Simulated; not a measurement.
# Al2O3 (Corundum): a band-gap study from PBE to G0W0 at the band limit, part 3 of 3

Aim: a best estimate of the quasiparticle gap of Al2O3 (Corundum), with each correction and its cost laid out.

Density functionals, hybrids, G0W0, plane waves, PAW. Known limits of the many-body steps: not at the basis limit.

So far. Step 10 (G0W0, 4×4×4 mesh, 354 empty bands, screening to 150 eV): Against the run with 4×4×4 mesh, 125 empty bands, screening to 75 eV, the gap moves by +0.33 eV. Step 11 (G0W0@HSE06, 4×4×4 mesh, 354 empty bands, screening to …): Against the run with 4×4×4 mesh, 354 empty bands, screening to 150 eV on PBE, the gap moves by +0.80 eV, while the start moved by +1.86 eV.

In doubt: masses and optical values from hybrid runs of this build are listed as unsure (step 11), which bears on the screening that GW takes from such a start.

**12. G0W0@PBE, 4×4×4 mesh, 354 empty bands, screening to 150 eV, plasmon pole**

A plasmon pole stands in for the full frequency dependence of the screening; this run shows what that costs in accuracy.

This step: G0W0 on PBE, plane waves, PAW.

input.yaml

```yaml
crystal:
  lattice:
    - [2.38025, 1.3742379782, 4.3318666667]
    - [-2.38025, 1.3742379782, 4.3318666667]
    - [0.0, -2.7484759565, 4.3318666667]
  atoms:
    - { symbol: Al, position: [0.35216, 0.35216, 0.35216] }
    - { symbol: Al, position: [0.14784, 0.14784, 0.14784] }
    - { symbol: Al, position: [0.64784, 0.64784, 0.64784] }
    - { symbol: Al, position: [0.85216, 0.85216, 0.85216] }
    - { symbol: O, position: [0.55668, 0.94332, 0.25] }
    - { symbol: O, position: [0.25, 0.55668, 0.94332] }
    - { symbol: O, position: [0.94332, 0.25, 0.55668] }
    - { symbol: O, position: [0.44332, 0.05668, 0.75] }
    - { symbol: O, position: [0.75, 0.44332, 0.05668] }
    - { symbol: O, position: [0.05668, 0.75, 0.44332] }
kpoints:
  mp_grid: { grid: [4, 4, 4] }
hamiltonian:
  xc: pbe
scf:
  occupations: { method: fixed }
gw:
  n_empty_bands: 354
  ecut_chi: 150.0
  qp_bands: [v3, c3]
  qp_kpoints: band_edges
  screening: { model: godby_needs }
```

Started as:

```
$ dft run input.yaml --threads 3 --pin off --max-ram 64512MiB --backend cuda --events-out ev --progress --plain --runs-dir out --devices 1 --max-vram 24GiB  # rebuilt from the run's record
```

Numbers of over 12 decimals in the logs are rounded to 6 here.

What it wrote:

```text
GPUs: using 1 of 1 available (devices: 1).
[...]
GPU FFT provider: cuFFT
GPU libraries: cuBLAS 13.8.1, cuFFT 12.4.0, cuSOLVER 12.3.2
Crystal: 10 atoms, lattice volume = 85.018 Å³
Basis set: ecut = 420 eV, 1653 PW (Γ)
Bands: 34, of which v1, the nominal top of the filled ones, is band 24 counted from 1 (23 counted from 0)
Symmetry: 12 space group operations
[...]
k-points: 13 of 64
[...]
1    23      7.5967   -26.8143     4.3236   -21.1261  0.8121     6.2230     6.2320  root
[...]
12    24      7.3684   -26.7487     4.3604   -20.9898  0.8118     5.9600     5.9699  root
    12    25     16.4293   -10.5419    -4.2228   -16.2397  0.8484    17.9127    17.9043  root
    12    26     16.4293   -10.5419    -4.2228   -16.2397  0.8484    17.9127    17.9043  root
    12    27     18.8590    -7.1141    -4.5406   -13.0268  0.8616    20.2385    20.2311  root
[key lines of the parts left out:]
SCF converged after 6 iterations
Free energy (F): -5569.550833 eV
Fermi energy:    7.750965 eV
```

It took 20 s on 1 × NVIDIA H100 80GB HBM3 (shared by 3 runs) with 3 threads of AMD EPYC 7R13 (Zen 3), shared host; peak memory 2.3 GiB; 43 s of CPU time.

This step gave:

| Property | Result |
| --- | --- |
| bands summed | 378 |
| plasmon-pole fit frequency | 27.90 eV |
| RPA ε∞ on this mesh (eigenvalues) | 3.063, 3.091, 3.091 |
| plane waves in the screening matrix | 339 |
| G0W0 gap on the mesh | 8.867 eV |
| k of the valence top | 0, 0, 0 |
| k of the conduction bottom | 0, 0, 0 |
| starting gap on the mesh | 6.217 eV |
| least direct G0W0 gap on the computed points | 8.867 eV |

Against the run with 4×4×4 mesh, 354 empty bands, screening to 150 eV, the gap moves by −0.05 eV.

**13. G0W0@LDA, 4×4×4 mesh, 354 empty bands, screening to 150 eV**

This step: G0W0 on LDA, plane waves, PAW.

Edit input.yaml of step 12 so:

```diff
@@ -19,3 +19,3 @@
 hamiltonian:
-  xc: pbe
+  xc: lda
 scf:
@@ -27,2 +27,2 @@
   qp_kpoints: band_edges
-  screening: { model: godby_needs }
+  screening: { model: contour_deformation }
```

What it wrote:

```text
GPUs: using 1 of 1 available (devices: 1).
[...]
GPU FFT provider: cuFFT
GPU libraries: cuBLAS 13.8.1, cuFFT 12.4.0, cuSOLVER 12.3.2
Crystal: 10 atoms, lattice volume = 85.018 Å³
Basis set: ecut = 420 eV, 1653 PW (Γ)
Bands: 34, of which v1, the nominal top of the filled ones, is band 24 counted from 1 (23 counted from 0)
Symmetry: 12 space group operations
[...]
k-points: 13 of 64
[...]
1    23      7.2431   -26.7404     4.2249   -21.2497  0.8040     5.9663     5.9773  root
[...]
12    24      7.0116   -26.6748     4.2631   -21.1178  0.8034     5.7061     5.7177  root
    12    25     15.9473   -10.5824    -4.3513   -16.6411  0.8415    17.6704    17.6546  root
    12    26     15.9473   -10.5824    -4.3513   -16.6411  0.8415    17.6704    17.6546  root
    12    27     18.2123    -7.1914    -4.7051   -13.6995  0.8540    20.0344    20.0153  root
[key lines of the parts left out:]
SCF converged after 6 iterations
Free energy (F): -5399.825044 eV
Fermi energy:    7.394957 eV
```

Elapsed: 9.8 s, on 1 × NVIDIA H100 80GB HBM3 (shared by 3 runs) with 3 threads; peak memory 1.5 GiB; 17 s of CPU time.

Numbers from this step:

| Quantity | Value |
| --- | --- |
| bands summed | 378 |
| RPA ε∞ on this mesh (eigenvalues) | 3.127, 3.158, 3.158 |
| plane waves in the screening matrix | 339 |
| G0W0 gap on the mesh | 8.905 eV |
| k of the valence top | 0, 0, 0 |
| k of the conduction bottom | 0, 0, 0 |
| starting gap on the mesh | 6.160 eV |
| least direct G0W0 gap on the computed points | 8.905 eV |

Against the run with 4×4×4 mesh, 354 empty bands, screening to 150 eV on HSE06, the gap moves by −0.81 eV, while the start moved by −1.92 eV.

**14. The ladder**

Times are wall times on 1 × NVIDIA H100 80GB HBM3 (shared by 3 runs) with 3 threads of AMD EPYC 7R13 (Zen 3), shared host, good to a factor of about two. G0W0 rows are gaps on the mesh, lowered by the amount that the mesh misses the start's edges, a rough step that assumes the same correction there.

```
                                   level  gap (eV)  least direct gap (eV)   time
                                     PBE      6.22                   6.22  5.2 s
                                     LDA      6.16                   6.16  3.3 s
                                  r2SCAN      7.11                   7.11  3.3 s
                                   HSE06      8.08                   8.08   17 s
                                    PBE0      8.83                   8.83   19 s
                                DDH-PBE0      9.46                   9.46   29 s
              G0W0@PBE (125 empty bands)      8.58                      -  6.5 s
              G0W0@PBE (354 empty bands)      8.91                      -   19 s
            G0W0@HSE06 (354 empty bands)      9.71                      -   39 s
G0W0@PBE (354 empty bands, plasmon pole)      8.87                      -   20 s
              G0W0@LDA (354 empty bands)      8.90                      -  9.8 s
```

**15. Adding up the best estimate**

| term | eV | running total (eV) |
| --- | --- | --- |
| G0W0 on the mesh, top rung | 8.912 | 8.912 |
| to the limit, by a line in one over the bands through the two top rungs | +0.215 | 9.127 |

Changes that are not added in, each against a run with equal bands and cutoff:

| change | eV |
| --- | --- |
| start HSE06 | +0.80 |
| plasmon pole in place of full frequency | −0.05 |
| start LDA | −0.01 |

**16. What came out**

| Quantity | Value |
| --- | --- |
| PBE gap | 6.22 eV, direct |
| HSE06 | 8.08 eV |
| PBE0 | 8.83 eV |
| DDH-PBE0 | 9.46 eV |
| G0W0, top rung on the mesh | 8.91 eV |
| best estimate, G0W0@PBE | 9.13 eV |
| GW settings of the top rung | 4×4×4 mesh, 354 empty bands, screening to 150 eV |
| known limits | one-shot GW, static lattice; one k mesh, untested |

In words: The best estimate for G0W0@PBE is 9.13 eV, direct on the mesh, against 6.22 eV at the start. The limit rests on the two highest rungs, unchecked by another pair. Of the changes left open the largest, +0.80 eV, comes from starting at HSE06. Among the functionals PBE0 comes nearest: −0.30 eV from the estimate. DDH-PBE0 is about as near. That ranking leans on the start chosen for G0W0. The RPA ε∞ on the GW mesh averages 3.1 against 3.2 from perturbation theory, which takes a denser mesh of its own and holds the xc response as well. All runs took 3.1 min, 51 % of it in G0W0. Against experiment, by the best estimate: the gap of 9.13 eV lies +0.43 eV from the measured 8.7 eV (optical, quoted 2018). An exciton line or allowed optical edge lies below the quasiparticle gap by the binding energy; a forbidden edge can push the onset above it. The calculation has static nuclei and no excitons; a measured gap holds zero-point and thermal motion, which mostly lowers it. The computed ε∞ of 3.22 and 3.25 stands beside the measured 3.068 (2021), 3 (2019) and 3.042 (2021). Since the estimate itself misses experiment by 0.43 eV, nearness to it is no verdict on a functional.

[Paths, hosts, dates, memory and timing lines, banners, echoed tables and standing remarks are left out of the program output.]

[Logs are printed without paths, hosts, clocks, repeated set-up lines and the standing remarks that a program may print on its own settings, such as how far it seeks lower states.]

[Runs of the session that timed out or met a known fault of the program may be left out.]

[Cells called generated may have been cut or substituted from an entry of the Crystallography Open Database or the Materials Project.]

[Hosts, paths, dates, database ids (printed as entryN), source tags and the programs' standing remarks are cut or masked in the printed files.]
